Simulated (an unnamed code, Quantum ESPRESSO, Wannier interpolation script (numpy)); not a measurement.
# MnRh: anisotropy of the anomalous Hall effect, part 2 of 2

The moments of MnRh are set along different axes. Does the Hall vector follow them, and does its size change?

unnamed code; PBEsol, plane waves, spinors with spin–orbit coupling; Wannier interpolation.

So far. Step 7 (Sums over the zone): On the meshes from coarse to fine the spin Hall component x:yz at 300 K reads 697, 535 and 518 (hbar/e) S/cm. The last step changes it by about 3 %.

## Step 7: Sums over the zone (continued)

T = 300 K, mesh [55, 55, 44]. The anomalous Hall conductivity, yz by shift of the Fermi energy, zero at the neutral filling:

```
shift of the Fermi energy (eV)  anomalous Hall conductivity, yz (S/cm)
                         -1.50                                    1518
                         -1.40                                    1690
                         -1.35                                    1895
                         -1.25                                    1884
                         -1.20                                    1628
                         -1.10                                     896
                         -1.00                                     345
                         -0.95                                     509
                         -0.85                                     196
                         -0.75                                     245
                         -0.70                                    16.6
                         -0.60                                    -469
                         -0.55                                    -769
                         -0.45                                   -1030
                         -0.35                                   -1056
                         -0.30                                    -967
                         -0.20                                    -800
                         -0.10                                    -935
                         -0.05                                   -1003
                          0.00                                   -1141
                          0.05                                   -1806
                          0.10                                   -3270
                          0.20                                   -1299
                          0.30                                    -976
                          0.35                                    -814
                          0.45                                    -905
                          0.55                                    -606
                          0.60                                    -394
                          0.70                                    -348
                          0.75                                    -287
                          0.85                                    -207
                          0.95                                    -237
                          1.00                                    -305
                          1.10                                    -454
                          1.20                                    -513
                          1.25                                    -370
                          1.35                                    -261
                          1.40                                    -385
                          1.50                                    -562
```

T = 300 K, mesh [55, 55, 44]. Spin Hall conductivity, x:yz against shift of the Fermi energy, zero at the neutral filling:

```
shift of the Fermi energy (eV)  spin Hall conductivity, x:yz ((hbar/e) S/cm)
                         -1.50                                           250
                         -1.40                                           366
                         -1.35                                           310
                         -1.25                                           137
                         -1.20                                          83.6
                         -1.10                                          -159
                         -1.00                                          -475
                         -0.95                                          -365
                         -0.85                                           -26
                         -0.75                                           252
                         -0.70                                           304
                         -0.60                                           477
                         -0.55                                           608
                         -0.45                                           754
                         -0.35                                           713
                         -0.30                                           641
                         -0.20                                           524
                         -0.10                                           473
                         -0.05                                           488
                          0.00                                           518
                          0.05                                           523
                          0.10                                           498
                          0.20                                           487
                          0.30                                           472
                          0.35                                           422
                          0.45                                           318
                          0.55                                           226
                          0.60                                           180
                          0.70                                           137
                          0.75                                           142
                          0.85                                           106
                          0.95                                          82.5
                          1.00                                          65.2
                          1.10                                          30.4
                          1.20                                         -42.3
                          1.25                                         -62.1
                          1.35                                         -16.8
                          1.40                                         -14.5
                          1.50                                         -50.4
```

## Step 8: Trends

```
                          run  Hall conductivity along the spin axis (S/cm)  miss along the path near the Fermi energy, r.m.s. (eV)  Hall vector (S/cm)  core-minutes
spin along (0.00, 0.00, 1.00)                                          -796                                                  0.0138        (0, 0, -796)            11
spin along (1.00, 0.00, 0.00)                                         -1141                                                  0.0139       (-1141, 0, 0)            17
```

## Step 9: Summary of results

- Hall conductivity along the spin axis, spin along (0.00, 0.00, 1.00): -796 S/cm, in doubt
- Hall conductivity along the spin axis, spin along (1.00, 0.00, 0.00): -1141 S/cm

**Reading.** The part along the spin axis is -796 and -1141 S/cm for the axes in turn; the spread, 345, is no larger than the last mesh step of the sums (547), so no anisotropy is resolved. In doubt for spin along (0.00, 0.00, 1.00): the Hall value (not converged in the mesh) and the spin Hall value (not converged in the mesh). The free energy is lowest for spin along (1.00, 0.00, 0.00), by 0.18 meV a cell; on these meshes that difference is a rough guide at best. Only the intrinsic part is computed; wherever there are carriers, scattering adds side-jump and skew parts of either sign. The typed magnetic state was kept; it was not shown to be the lowest, and a real sample may order otherwise.

Run times and hardware (Wannier interpolation script, PBEsol, spin-orbit, MnRh, 2 atoms, k-mesh 5×5×4, cutoff 1040 eV), all on 2 threads of Arm Neoverse V2, shared host:

| run | wall time |
| --- | --- |
| sums over meshes up to 65×65×52 | 77 s |
| sums over meshes up to 55×55×44 | 78 s |

Each time is that of one step. Some steps read the files of earlier runs, which need not all be listed here.

[Logs and program files are shortened in this print: banners, set-up blocks, solver, clock and traceback lines can be left out without a mark of their own.]

[Logs are printed without paths, hosts, clocks, repeated set-up lines and the standing remarks that a program may print on its own settings, such as how far it seeks lower states.]

[Hosts, paths, dates, database ids (printed as entryN), source tags and the programs' standing remarks are cut or masked in the printed files.]

[Where a cell is said to come from a database of computed structures, the database is the Materials Project.]

[Lattice constants of own cells that a recipe calls measured were typed without a cited source.]

[This study's Quantum ESPRESSO runs used version 7.5.]
